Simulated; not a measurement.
# In (I4/mmm, 1 atom in the cell): phonon inputs changed, part 2 of 2

Which inputs matter for the phonons of In (I4/mmm, 1 atom in the cell), and which break the run?

DFT PBEsol, scalar-relativistic, plane waves, PAW; PAW set soft_1.

So far, highest frequency on the path or at a solved wavevector (cm⁻¹): step 2 (the dispersion) 119.

### Step 4. Test: a typed displacement of 0.0005 Å

The change under test: a typed displacement of 0.0005 Å. A short step drowns in force noise and a long one picks up anharmonic terms. Against the base run the input also has finite displacements, to which this key belongs, in place of linear response, in a 2×2×2 supercell.

input.yaml reads:

```yaml
crystal:
  lattice:
    - [-1.5861972187, 1.5861972187, 2.5396350987]
    - [1.5861972187, -1.5861972187, 2.5396350987]
    - [1.5861972187, 1.5861972187, -2.5396350987]
  atoms:
    - { symbol: In, position: [0.0, 0.0, 0.0] }
kpoints:
  mp_grid: { grid: [20, 20, 20] }
hamiltonian:
  xc: pbesol
  pseudopotentials: { kind: paw, paw: { folder: soft_1 }, xc_functional: pbe }
scf:
  occupations: { method: methfessel_paxton, width: 0.2 }
output:
  eigenvalues: true
phonons:
  method: fd
  supercell: [2, 2, 2]
  temperatures: { t_max: 1000, t_step: 50 }
  qpath:
    path:
      - [[0.0, 0.0, 0.0], [0.0, 0.0, 0.5], [0.25, 0.25, 0.25], [0.0, 0.5, 0.0], [0.0, 0.0, 0.0], [0.5, 0.5, -0.5], [0.34752405, 0.65247595, -0.34752405]]
      - [[-0.34752405, 0.34752405, 0.34752405], [0.0, 0.0, 0.0]]
      - [[0.0, 0.0, 0.5], [-0.1950481, 0.1950481, 0.5]]
      - [[0.5, 0.5, -0.1950481], [0.5, 0.5, -0.5]]
    npoints: 10
  amplitude: 0.0005
```

Started as:

```sh
dft run input.yaml --threads 4 --pin off --max-ram 10240MiB --backend cpu --events-out ev --progress --plain --runs-dir out
```

Numbers of over 12 decimals in the logs are rounded to 6 here.

The program printed:

```text
[...]
Crystal: 8 atoms, lattice volume = 204.473 Å³
Basis set: ecut = 420 eV, 3993 PW (Γ), exchange–correlation on 96×96×96 points (8 copies of the dense FFT grid, shifted against one another)
Bands: 64, of which v1, the nominal top of the filled ones, is band 52 counted from 1 (51 counted from 0)
Symmetry: 128 space group operations
k-points: 102 of 1000
[...]
SCF iter   1: F=—  HF=-44203.753037 eV  |F-HF|=—  |Δ(HF+E_count)|=         —  Δρ=1.47e-8  dr2=3.62e-13  ethr=1.00e-12  ⟨swp⟩=3.0  Hψ=16990  notcnv=0
[...]
SCF iter   2: F=-44203.753037 eV  HF=-44203.753037 eV  |F-HF|=7.28e-12  |Δ(HF+E_count)|=  2.18e-11  S|Δr|=    0.00e0  Δρ=4.94e-9  dr2=5.24e-14  ethr=1.00e-12  ⟨swp⟩=4.0  Hψ=18708  notcnv=0
SCF 1 converged in 2 iterations: F = -44203.753037 eV  dr2 = 5.24e-14
[...]
Symmetry: 4 space group operations
k-points: 171 of 1000 (time reversal used)
iter 1 solved again at ethr=2.86e-9 eV; its pass at ethr=3.10e-3 eV (dr2=2.97e-6 eV) is discarded
[...]
SCF iter   7: F=-44203.753036 eV  HF=-44203.753036 eV  |F-HF|=0.00e0  |Δ(HF+E_count)|=    0.00e0  S|Δr|=    0.00e0  Δρ=7.37e-9  dr2=1.12e-13  ethr=1.00e-12  ⟨swp⟩=4.1  Hψ=33306  notcnv=0
SCF 2 converged in 7 iterations: F = -44203.753036 eV  dr2 = 1.12e-13
[...]
Symmetry: 8 space group operations
k-points: 102 of 1000 (time reversal used)
[...]
SCF iter   7: F=-44203.753037 eV  HF=-44203.753037 eV  |F-HF|=1.46e-11  |Δ(HF+E_count)|=    0.00e0  S|Δr|=    0.00e0  Δρ=6.74e-9  dr2=8.61e-14  ethr=1.00e-12  ⟨swp⟩=4.5  Hψ=23040  notcnv=0
SCF 3 converged in 7 iterations: F = -44203.753037 eV  dr2 = 8.61e-14
SCF converged after 2 iterations
[...]
Free energy (F): -44203.753037 eV
[...]
Internal energy: -44203.753040 eV  (E = F + TS)
E sigma→0 (E₀):  -44203.753038 eV
Entropy (-TS):   0.000004 eV (0.000 meV/atom)
Fermi energy:    10.494071 eV
[...]
--- Band table (eV; the first three rows and the last of 102) ---
  k-point 0: bands = [... 48 lower, 7.0191, 7.0191, 7.4488, 8.6500, 8.6500, 9.2097, 9.2097, 13.7257, ... 8 higher]
  k-point 1: bands = [... 48 lower, 7.6273, 7.6273, 7.6273, 7.6273, 8.7533, 9.2215, 10.6056, 13.3007, ... 8 higher]
  k-point 2: bands = [... 48 lower, 8.6639, 8.6639, 8.6639, 8.6639, 9.0591, 9.2281, 12.3508, 12.5321, ... 8 higher]
  k-point 101: bands = [... 48 lower, 10.4456, 10.4456, 10.4456, 10.4456, 10.9902, 10.9902, 10.9902, 10.9902, ... 8 higher]
--- Phonons: 2 displaced members + reference (amplitude 0.0005 Å, Σ member SCF iterations 14) ---
  symmetry images taken by strict's conditions (phonons.symmetry_images: auto; settled by no image being taken that strict refuses)
  ASR residual: 1.438e-4 → 0.000e0 eV/Å²; symmetrization residual: 8.765e-6 eV/Å²
  largest component of a force at the reference: 1.8e-29 eV/Å
  ASR residual per site (eV/Å²): 1.44e-4
  Γ frequencies (cm⁻¹): 0.00 0.00 0.00
[...]
```

Elapsed: 79 s, on 4 threads of Arm Neoverse V1, shared host; peak memory 2.1 GiB; 5.2 min of CPU time.

This step gave:

| Item | Value |
| --- | --- |
| atoms in the supercell | 8 |
| sum-rule residual before enforcement | 1.44e-4 eV/Å² |
| lowest frequency on the path | -2.758 cm⁻¹ |
| highest frequency on the path or at a solved wavevector | 119 cm⁻¹ |
| mean frequency | 65.6 cm⁻¹ |

With no gap, or one that is small against the smearing, the frequencies hang on the k mesh and the smearing, most of all near Kohn anomalies.

### Step 5. Test: coarser exchange-correlation grid

The change under test: coarser exchange-correlation grid. A coarse grid for exchange and correlation breaks translation symmetry slightly, which shows in the acoustic modes. Against the base run the input also has a 2×2×2 q mesh.

input.yaml: that of step 4 with these lines changed.

```diff
@@ -17,4 +17,4 @@
 phonons:
-  method: fd
-  supercell: [2, 2, 2]
+  method: dfpt
+  qmesh: [2, 2, 2]
   temperatures: { t_max: 1000, t_step: 50 }
@@ -27,2 +27,3 @@
     npoints: 10
-  amplitude: 0.0005
+basis:
+  xc_grid: 1
```

The program printed:

```text
[...]
Crystal: 1 atoms, lattice volume = 25.559 Å³
Basis set: ecut = 420 eV, 501 PW (Γ)
Bands: 11, of which v1, the nominal top of the filled ones, is band 7 counted from 1 (6 counted from 0)
Symmetry: 16 space group operations
k-points: 641 of 8000
[...]
SCF iter   1: F=—  HF=-5525.508009 eV  |F-HF|=—  |Δ(HF+E_count)|=         —  Δρ=1.62e-2  dr2=9.24e-2  ethr=3.10e-3  ⟨swp⟩=5.1  Hψ=44081  notcnv=0
[...]
SCF iter   7: F=-5525.469116 eV  HF=-5525.469116 eV  |F-HF|=3.64e-12  |Δ(HF+E_count)|=  1.78e-10  S|Δr|=    0.00e0  Δρ=1.30e-7  dr2=4.98e-12  ethr=1.00e-12  ⟨swp⟩=5.8  Hψ=34818  notcnv=0
SCF 1 converged in 7 iterations: F = -5525.469116 eV  dr2 = 4.98e-12
[...]
SCF converged after 7 iterations
[...]
Free energy (F): -5525.469116 eV
[...]
Internal energy: -5525.469117 eV  (E = F + TS)
E sigma→0 (E₀):  -5525.469117 eV
Entropy (-TS):   0.000000 eV (0.000 meV/atom)
Fermi energy:    10.494071 eV
[...]
--- Band table (eV; the first three rows and the last of 641) ---
  k-point 0: bands = [... 3 lower, -4.0065, -3.8166, 0.7675, 21.2340, 21.2340, 21.4597, 22.2210, 24.5248]
  k-point 1: bands = [... 3 lower, -4.0018, -3.8228, 0.8479, 20.6721, 20.9149, 20.9246, 21.8265, 24.5630]
  k-point 2: bands = [... 3 lower, -3.9892, -3.8410, 1.0903, 19.5605, 19.8642, 20.1779, 21.0778, 24.8282]
  k-point 640: bands = [... 3 lower, -3.7157, -3.7157, 6.9981, 7.4488, 15.7794, 15.7794, 19.2491, 19.4119]
[...]
ASR residual: 3.721e-5 → 0.000e0 eV/Å²; symmetrization residual: 7.926e-7 eV/Å²
  ASR residual per site (eV/Å²): 3.72e-5
  Γ frequencies (cm⁻¹): 0.00 0.00 0.00
--- Phonons (arbitrary-q DFPT): 4 irreducible q on the 2×2×2 mesh ---
[...]
interpolated dispersion: 94 rows × 3 modes
[...]
```

Run time: 96 s. Hardware: 4 threads; peak memory 1.6 GiB; 6.2 min of CPU time.

This step gave:

```
sum-rule residual before enforcement                    : 3.72e-5 eV/Å²
highest frequency on the path or at a solved wavevector : 119.0 cm⁻¹
lowest mode on the q mesh (acoustic modes at Γ apart)   : 19.57 cm⁻¹
```

Frequencies (cm⁻¹) solved at each irreducible wavevector; negative means imaginary. Frequencies by wavevector, by row:

| q in reciprocal lattice units | star | mode 1 | mode 2 | mode 3 |
| --- | --- | --- | --- | --- |
| 0 0 0 | 1 | 0 | 0 | 0 |
| 0 0 -0.5 | 2 | 40.9 | 85.7 | 119 |
| 0 -0.5 0 | 4 | 19.6 | 40.3 | 119 |
| -0.5 -0.5 -0.5 | 1 | 42.3 | 42.3 | 101.3 |

With coarser exchange-correlation grid the modes at the wavevectors that both meshes hold move by less than 0.1 cm⁻¹.

### Step 6. What came out

- highest frequency, base (4×4×4): 119 cm⁻¹
- highest frequency, a typed displacement of 0.0005 Å (2×2×2): 119 cm⁻¹
- highest frequency, coarser exchange-correlation grid (2×2×2): 119 cm⁻¹

**Reading.** Of the tests that ran, the largest move (41.1 cm⁻¹) comes with a larger cell. With a larger cell the modes at the wavevectors that both meshes hold move by up to 41.1 cm⁻¹, and the result is not to be trusted. With coarser exchange-correlation grid the modes at the wavevectors that both meshes hold move by less than 0.1 cm⁻¹. With no gap, or one that is small against the smearing, the frequencies hang on the k mesh and the smearing, most of all near Kohn anomalies. The PAW files were made for PBE and serve the other functionals too. A phonon run warned that its eigensolver left some bands unconverged in a pass. These are harmonic frequencies at zero temperature: anharmonic shifts, linewidths and thermal expansion are left out.

[Logs are printed without paths, hosts, clocks, repeated set-up lines and the standing remarks that a program may print on its own settings, such as how far it seeks lower states.]

[Hosts, paths, dates, database ids (printed as entryN), source tags and the programs' standing remarks are cut or masked in the printed files.]
